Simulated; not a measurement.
**A breaking trace: 2-atom Au bridge, between Au (111) faces with pyramids**

Aim: conductance and force as the electrodes are drawn apart.

The experiment to be reproduced. Chains of single gold atoms pulled in an STM with a force sensor at low temperature conduct close to 1 G0 and break at 1.5 ± 0.3 nN (Rubio-Bollinger et al., Phys. Rev. Lett. (2001), arXiv:cond-mat/0105277).

Main program and level: unnamed code; DFT PBE, plane waves, PAW; relaxation of a junction, electrodes held but for their tips, in the first sound run; inputs show where later runs differ.

### 1. The starting structure

The cell holds 64 atoms: 64 Au. Cell: a = 8.825 Å, b = 8.825 Å, c = 29.222 Å, α = 90.0°, β = 90.0°, γ = 60.0°. Electrodes: Au (111) 3x3 face with a four-atom pyramid; the apex atoms were set 7.942 Å apart. Regions: lower lead, 31 atoms (31 Au); bridge, 2 atoms (2 Au); upper lead, 31 atoms (31 Au). The structure is stacked along c, and the current runs across the ab planes.

### 2. Relaxing the junction, displacement 0 Å

The bridge and the electrodes' tips relax, while 54 atoms stay at the lead's spacing, so that the ends still repeat as a lead.

Contents of input.yaml:

```yaml
crystal:
  lattice:
    - [8.8246926292, 0.0, 0.0]
    - [4.4123463146, 7.6424079975, 0.0]
    - [0.0, 0.0, 29.221968648]
  atoms:
    - { symbol: Au, position: [0.722222222, 0.722222222, 0.0] }
    - { symbol: Au, position: [0.722222222, 0.055555556, 0.0] }
    - { symbol: Au, position: [0.722222222, 0.388888889, 0.0] }
    - { symbol: Au, position: [0.055555556, 0.722222222, 0.0] }
    - { symbol: Au, position: [0.055555556, 0.055555556, 0.0] }
    - { symbol: Au, position: [0.055555556, 0.388888889, 0.0] }
    - { symbol: Au, position: [0.388888889, 0.722222222, 0.0] }
    - { symbol: Au, position: [0.388888889, 0.055555556, 0.0] }
    - { symbol: Au, position: [0.388888889, 0.388888889, 0.0] }
    - { symbol: Au, position: [0.833333333, 0.833333333, 0.082190805] }
    - { symbol: Au, position: [0.833333333, 0.166666667, 0.082190805] }
    - { symbol: Au, position: [0.833333333, 0.5, 0.082190805] }
    - { symbol: Au, position: [0.166666667, 0.833333333, 0.082190805] }
    - { symbol: Au, position: [0.166666667, 0.166666667, 0.082190805] }
    - { symbol: Au, position: [0.166666667, 0.5, 0.082190805] }
    - { symbol: Au, position: [0.5, 0.833333333, 0.082190805] }
    - { symbol: Au, position: [0.5, 0.166666667, 0.082190805] }
    - { symbol: Au, position: [0.5, 0.5, 0.082190805] }
    - { symbol: Au, position: [0.944444444, 0.944444444, 0.16438161] }
    - { symbol: Au, position: [0.944444444, 0.277777778, 0.16438161] }
    - { symbol: Au, position: [0.944444444, 0.611111111, 0.16438161] }
    - { symbol: Au, position: [0.277777778, 0.944444444, 0.16438161] }
    - { symbol: Au, position: [0.277777778, 0.277777778, 0.16438161] }
    - { symbol: Au, position: [0.277777778, 0.611111111, 0.16438161] }
    - { symbol: Au, position: [0.611111111, 0.944444444, 0.16438161] }
    - { symbol: Au, position: [0.611111111, 0.277777778, 0.16438161] }
    - { symbol: Au, position: [0.611111111, 0.611111111, 0.16438161] }
    - { symbol: Au, position: [0.388888889, 0.388888889, 0.246572414] }
    - { symbol: Au, position: [0.722222222, 0.388888889, 0.246572414] }
    - { symbol: Au, position: [0.388888889, 0.722222222, 0.246572414] }
    - { symbol: Au, position: [0.5, 0.5, 0.323009863] }
    - { symbol: Au, position: [0.511331839, 0.5, 0.413606353] }
    - { symbol: Au, position: [0.488668161, 0.5, 0.504202843] }
    - { symbol: Au, position: [0.5, 0.5, 0.594799333] }
    - { symbol: Au, position: [0.611111111, 0.611111111, 0.671236781] }
    - { symbol: Au, position: [0.277777778, 0.611111111, 0.671236781] }
    - { symbol: Au, position: [0.611111111, 0.277777778, 0.671236781] }
    - { symbol: Au, position: [0.388888889, 0.388888889, 0.753427586] }
    - { symbol: Au, position: [0.388888889, 0.722222222, 0.753427586] }
    - { symbol: Au, position: [0.388888889, 0.055555556, 0.753427586] }
    - { symbol: Au, position: [0.722222222, 0.388888889, 0.753427586] }
    - { symbol: Au, position: [0.722222222, 0.722222222, 0.753427586] }
    - { symbol: Au, position: [0.722222222, 0.055555556, 0.753427586] }
    - { symbol: Au, position: [0.055555556, 0.388888889, 0.753427586] }
    - { symbol: Au, position: [0.055555556, 0.722222222, 0.753427586] }
    - { symbol: Au, position: [0.055555556, 0.055555556, 0.753427586] }
    - { symbol: Au, position: [0.5, 0.5, 0.83561839] }
    - { symbol: Au, position: [0.5, 0.833333333, 0.83561839] }
    - { symbol: Au, position: [0.5, 0.166666667, 0.83561839] }
    - { symbol: Au, position: [0.833333333, 0.5, 0.83561839] }
    - { symbol: Au, position: [0.833333333, 0.833333333, 0.83561839] }
    - { symbol: Au, position: [0.833333333, 0.166666667, 0.83561839] }
    - { symbol: Au, position: [0.166666667, 0.5, 0.83561839] }
    - { symbol: Au, position: [0.166666667, 0.833333333, 0.83561839] }
    - { symbol: Au, position: [0.166666667, 0.166666667, 0.83561839] }
    - { symbol: Au, position: [0.611111111, 0.611111111, 0.917809195] }
    - { symbol: Au, position: [0.611111111, 0.944444444, 0.917809195] }
    - { symbol: Au, position: [0.611111111, 0.277777778, 0.917809195] }
    - { symbol: Au, position: [0.944444444, 0.611111111, 0.917809195] }
    - { symbol: Au, position: [0.944444444, 0.944444444, 0.917809195] }
    - { symbol: Au, position: [0.944444444, 0.277777778, 0.917809195] }
    - { symbol: Au, position: [0.277777778, 0.611111111, 0.917809195] }
    - { symbol: Au, position: [0.277777778, 0.944444444, 0.917809195] }
    - { symbol: Au, position: [0.277777778, 0.277777778, 0.917809195] }
kpoints:
  mp_grid: { grid: [2, 2, 1] }
scf:
  occupations: { method: fermi_dirac, width: 0.1 }
hamiltonian:
  xc: pbe
relax:
  constraints:
    - { sites: [0, 1, 2, 3, 4, 5, 6, 7, 8, 9, 10, 11, 12, 13, 14, 15, 16, 17, 18, 19, 20, 21, 22, 23, 24, 25, 26, 37, 38, 39, 40, 41, 42, 43, 44, 45, 46, 47, 48, 49, 50, 51, 52, 53, 54, 55, 56, 57, 58, 59, 60, 61, 62, 63] }
  f_tol: 0.05
  max_steps: 45
```

On the command line:

```bash
dft run input.yaml --threads 16 --pin off --max-ram 61440MiB --backend cuda --events-out ev --progress --plain --runs-dir out --max-vram 78GiB
```

Numbers of over 12 decimals in the logs are rounded to 6 here.

What it wrote:

```text
Engine: dft, aarch64-unknown-linux-gnu
Pseudopotentials: kind: paw
Pseudopotential: Au, paw, valence charge 19, recommended cutoff 420 eV (normal), Au.paw
Functional definition: PBE
  parameter kappa = 0.804
  parameter beta = 0.066725
  exchange = pbe_x(kappa = kappa, mu = beta*pi^2/3)
  correlation = pbe_c(beta = beta)
[...]
Crystal: 64 atoms, lattice volume = 1970.785 Å³
Basis set: ecut = 420 eV, 38479 PW (Γ), exchange–correlation on 120×120×400 points (8 copies of the dense FFT grid, shifted against one another)
Bands: 730, of which v1, the nominal top of the filled ones, is band 608 counted from 1 (607 counted from 0)
Symmetry: 2 space group operations
Space group: P-1 (ITA 2), of the structure as read, at distance tolerance 1.3e-4 Å
k-points: 4
Non-local potential: Au, projectors of the file, l = 0: 3, l = 1: 2, l = 2: 2, l = 3: 1
PAW form: soft (Blöchl's): semilocal exchange-correlation on the pseudo side does not see the compensation charge
PAW one-centre angular grid: Au, 590 points (default); XC on 64 Gauss nodes
Initial density: superposition of atomic densities (neutral atoms: chi_scale 0, normalization atom), corrected by the library's trained network
Initial wavefunctions: pseudopotential atomic-orbital guess
[...]
Functional: x = pbe(κ = 0.804, μ = 0.219515), c = pbe(β = 0.066725)
SCF iter   1: F=—  HF=-841543.660855 eV  |F-HF|=—  |Δ(HF+E_count)|=         —  Δρ=4.76e-3  dr2=1.66e1  ethr=1.77e-3  ⟨swp⟩=6.0  Hψ=11117  notcnv=0  defer=219
preconditioner: auto → LDOS  [metal: Δε(μ)=0.009 eV  Ē_g=8.799 eV  σ=0.100 eV  W_gap=0.02  n_scr=538 (ndim 8)  ℏωp=22.2 eV  f_vac=0.370  D(μ)=36.69/eV (n_scr^D=214)  β→1.0]
SCF iter   2: F=—  HF=-841543.137493 eV  |F-HF|=—  |Δ(HF+E_count)|=   5.23e-1  Δρ=4.01e-3  dr2=8.98e-1  ethr=1.37e-3  ⟨swp⟩=2.0  Hψ=3416  notcnv=0  defer=345
[...]
SCF iter   7: F=-841543.063383 eV  HF=-841543.063398 eV  |F-HF|=1.48e-5  |Δ(HF+E_count)|=   5.45e-6  Δρ=1.70e-5  dr2=1.84e-5  ethr=5.14e-9  ⟨swp⟩=3.0  Hψ=9810  notcnv=0
SCF 1 converged in 7 iterations: F = -841543.063383 eV  dr2 = 1.84e-5
  greatest PAW one-centre occupation: 1.000 electrons in one spin orbital (limit 2), on the Au atom at site 44 (counted from 0), in its partial waves of l = 0
relax step   1: F+E_penalty+E_count = -841543.06338311 eV  Δ(F+E_penalty+E_count) = +0.000e0 eV  max|allowed force component| = 5.749e-1 eV/Å  Δτ_max = 0.0000 Å  (7 SCF iters, dr2 threshold 6.25e-5 eV, accepted)
[...]
iter 1 solved again at ethr=6.52e-5 eV; its pass at ethr=3.10e-3 eV (dr2=7.92e-1 eV) is discarded
SCF iter   1: F=—  HF=-841543.388887 eV  |F-HF|=—  |Δ(HF+E_count)|=         —  Δρ=4.52e-3  dr2=6.03e-1  ethr=6.52e-5  ⟨swp⟩=2.0  Hψ=10812  notcnv=0  defer=342
preconditioner: auto → LDOS  [metal: Δε(μ)=0.050 eV  Ē_g=8.970 eV  σ=0.100 eV  W_gap=0.12  n_scr=538 (ndim 8)  ℏωp=22.2 eV  f_vac=0.375  D(μ)=29.67/eV (n_scr^D=140)  β→1.0]
SCF iter   2: F=—  HF=-841543.383201 eV  |F-HF|=—  |Δ(HF+E_count)|=   5.69e-3  Δρ=3.14e-3  dr2=3.61e-1  ethr=4.96e-5  ⟨swp⟩=2.2  Hψ=4929  notcnv=0  defer=342
[...]
SCF iter   6: F=-841543.309551 eV  HF=-841543.309559 eV  |F-HF|=7.88e-6  |Δ(HF+E_count)|=   6.13e-6  Δρ=1.55e-5  dr2=1.20e-5  ethr=1.70e-9  ⟨swp⟩=4.2  Hψ=9255  notcnv=0
SCF 2 converged in 6 iterations: F = -841543.309551 eV  dr2 = 1.20e-5
relax step   2: F+E_penalty+E_count = -841543.30955084 eV  Δ(F+E_penalty+E_count) = -2.462e-1 eV  max|allowed force component| = 3.686e-1 eV/Å  Δτ_max = 0.1950 Å  (6 SCF iters, dr2 threshold 2.07e-5 eV, accepted)
[...]
SCF iter   1: F=—  HF=-841543.385646 eV  |F-HF|=—  |Δ(HF+E_count)|=         —  Δρ=1.43e-3  dr2=6.18e-2  ethr=4.97e-5  ⟨swp⟩=5.0  Hψ=7257  notcnv=0  defer=333
[...]
SCF iter   6: F=-841543.388738 eV  HF=-841543.388739 eV  |F-HF|=1.77e-6  |Δ(HF+E_count)|=   4.14e-7  Δρ=5.84e-6  dr2=2.21e-6  ethr=6.99e-10  ⟨swp⟩=4.0  Hψ=8954  notcnv=0
SCF 3 converged in 6 iterations: F = -841543.388738 eV  dr2 = 2.21e-6
relax step   3: F+E_penalty+E_count = -841543.38873762 eV  Δ(F+E_penalty+E_count) = -7.919e-2 eV  max|allowed force component| = 5.220e-2 eV/Å  Δτ_max = 0.0655 Å  (6 SCF iters, dr2 threshold 8.49e-6 eV, accepted)
[...]
SCF 4 converged in 6 iterations: F = -841543.390872 eV  dr2 = 2.15e-8
relax step   4: F+E_penalty+E_count = -841543.39087216 eV  Δ(F+E_penalty+E_count) = -2.135e-3 eV  max|allowed force component| = 7.962e-3 eV/Å  Δτ_max = 0.0257 Å  (6 SCF iters, accepted)
SCF converged after 6 iterations
[...]
- { symbol: Au, position: [0.055556, 0.388889, 1.7187500294529865e-10] }
    - { symbol: Au, position: [0.388888889, 0.722222222, 1.7187500294529865e-10] }
    - { symbol: Au, position: [0.388888889, 0.055556, 1.7187500294529865e-10] }
    - { symbol: Au, position: [0.388889, 0.388889, 1.7187500294529865e-10] }
    - { symbol: Au, position: [0.833333, 0.833333, 0.082191] }
    - { symbol: Au, position: [0.833333, 0.166667, 0.082191] }
    - { symbol: Au, position: [0.833333, 0.500000, 0.082191] }
    - { symbol: Au, position: [0.166667, 0.833333, 0.082191] }
    - { symbol: Au, position: [0.166666667, 0.166667, 0.082191] }
    - { symbol: Au, position: [0.166667, 0.500000, 0.082191] }
    - { symbol: Au, position: [0.500000, 0.833333, 0.082191] }
    - { symbol: Au, position: [0.500000, 0.166667, 0.082191] }
    - { symbol: Au, position: [0.5, 0.500000, 0.082191] }
    - { symbol: Au, position: [0.944444, 0.944444, 0.164382] }
    - { symbol: Au, position: [0.944444, 0.277777778, 0.164382] }
    - { symbol: Au, position: [0.944444, 0.611111111, 0.164382] }
    - { symbol: Au, position: [0.277778, 0.944444, 0.164382] }
    - { symbol: Au, position: [0.277778, 0.277777778, 0.164382] }
    - { symbol: Au, position: [0.277778, 0.611111111, 0.164382] }
    - { symbol: Au, position: [0.611111, 0.944444, 0.164382] }
    - { symbol: Au, position: [0.611111111, 0.277777778, 0.164382] }
    - { symbol: Au, position: [0.611111, 0.611111111, 0.164382] }
    - { symbol: Au, position: [0.390631, 0.390594, 0.241842] }
    - { symbol: Au, position: [0.718611, 0.390685, 0.241891] }
    - { symbol: Au, position: [0.390640, 0.718733, 0.241863] }
    - { symbol: Au, position: [0.500306, 0.500092, 0.318979] }
    - { symbol: Au, position: [0.510776, 0.499269, 0.411761] }
    - { symbol: Au, position: [0.489224, 0.500731, 0.506048] }
    - { symbol: Au, position: [0.499694, 0.499908, 0.598831] }
    - { symbol: Au, position: [0.609369, 0.609406, 0.675967] }
    - { symbol: Au, position: [0.281389, 0.609315, 0.675918] }
    - { symbol: Au, position: [0.609360, 0.281267, 0.675946] }
    - { symbol: Au, position: [0.388889, 0.388889, 0.753428] }
    - { symbol: Au, position: [0.388888889, 0.722222222, 0.753428] }
    - { symbol: Au, position: [0.388888889, 0.055556, 0.753428] }
    - { symbol: Au, position: [0.722222, 0.388889, 0.753428] }
    - { symbol: Au, position: [0.722222, 0.722222222, 0.753428] }
    - { symbol: Au, position: [0.722222, 0.055556, 0.753428] }
    - { symbol: Au, position: [0.055556, 0.388889, 0.753428] }
    - { symbol: Au, position: [0.055556, 0.722222222, 0.753428] }
[...]
- { symbol: Au, position: [0.166667, 0.500000, 0.835618] }
    - { symbol: Au, position: [0.166667, 0.833333, 0.835618] }
    - { symbol: Au, position: [0.166666667, 0.166667, 0.835618] }
    - { symbol: Au, position: [0.611111, 0.611111111, 0.917809] }
    - { symbol: Au, position: [0.611111, 0.944444, 0.917809] }
    - { symbol: Au, position: [0.611111111, 0.277777778, 0.917809] }
    - { symbol: Au, position: [0.944444, 0.611111111, 0.917809] }
    - { symbol: Au, position: [0.944444, 0.944444, 0.917809] }
    - { symbol: Au, position: [0.944444, 0.277777778, 0.917809] }
    - { symbol: Au, position: [0.277778, 0.611111111, 0.917809] }
    - { symbol: Au, position: [0.277778, 0.944444, 0.917809] }
    - { symbol: Au, position: [0.277778, 0.277777778, 0.917809] }
```

Wall time 7.1 s (1 × NVIDIA GB200 with 16 threads of Arm Neoverse V2, shared host); peak memory 1.6 GiB.

Step by step:

```
step  energy less that of the first step (eV)  largest force component (eV/Å)
   1                                   0.0000                          0.5749
   2                                  -0.2462                          0.3686
   3                                  -0.3254                          0.0522
   4                                  -0.3275                          0.0080
```

The run keeps the 2 symmetry operations that it works with, so distortions that break them were not tested.

The atoms that moved most (Å):

```
atom      dx      dy      dz  length
Au35  -0.023  -0.013   0.138   0.141
Au28   0.023   0.013  -0.138   0.141
Au37   0.000   0.027   0.138   0.140
Au30   0.000  -0.027  -0.138   0.140
Au36   0.024  -0.014   0.137   0.140
Au29  -0.024   0.014  -0.137   0.140
Au31   0.003   0.001  -0.118   0.118
Au34  -0.003  -0.001   0.118   0.118
```

This step gave:

| Item | Value |
| --- | --- |
| energy at zero smearing | -841542.8967 eV |

The largest force component on a free atom ends at 0.008 eV/Å, under the limit of 0.05. The apex atoms end 8.18 Å apart, and their nearest bridge atoms lie at 2.71 Å (Au–Au) and 2.71 Å (Au–Au).

[end of part 1 of 9]

[Logs are printed without paths, hosts, clocks, repeated set-up lines and the standing remarks that a program may print on its own settings, such as how far it seeks lower states.]

[Hosts, paths, dates, database ids (printed as entryN), source tags and the programs' standing remarks are cut or masked in the printed files.]
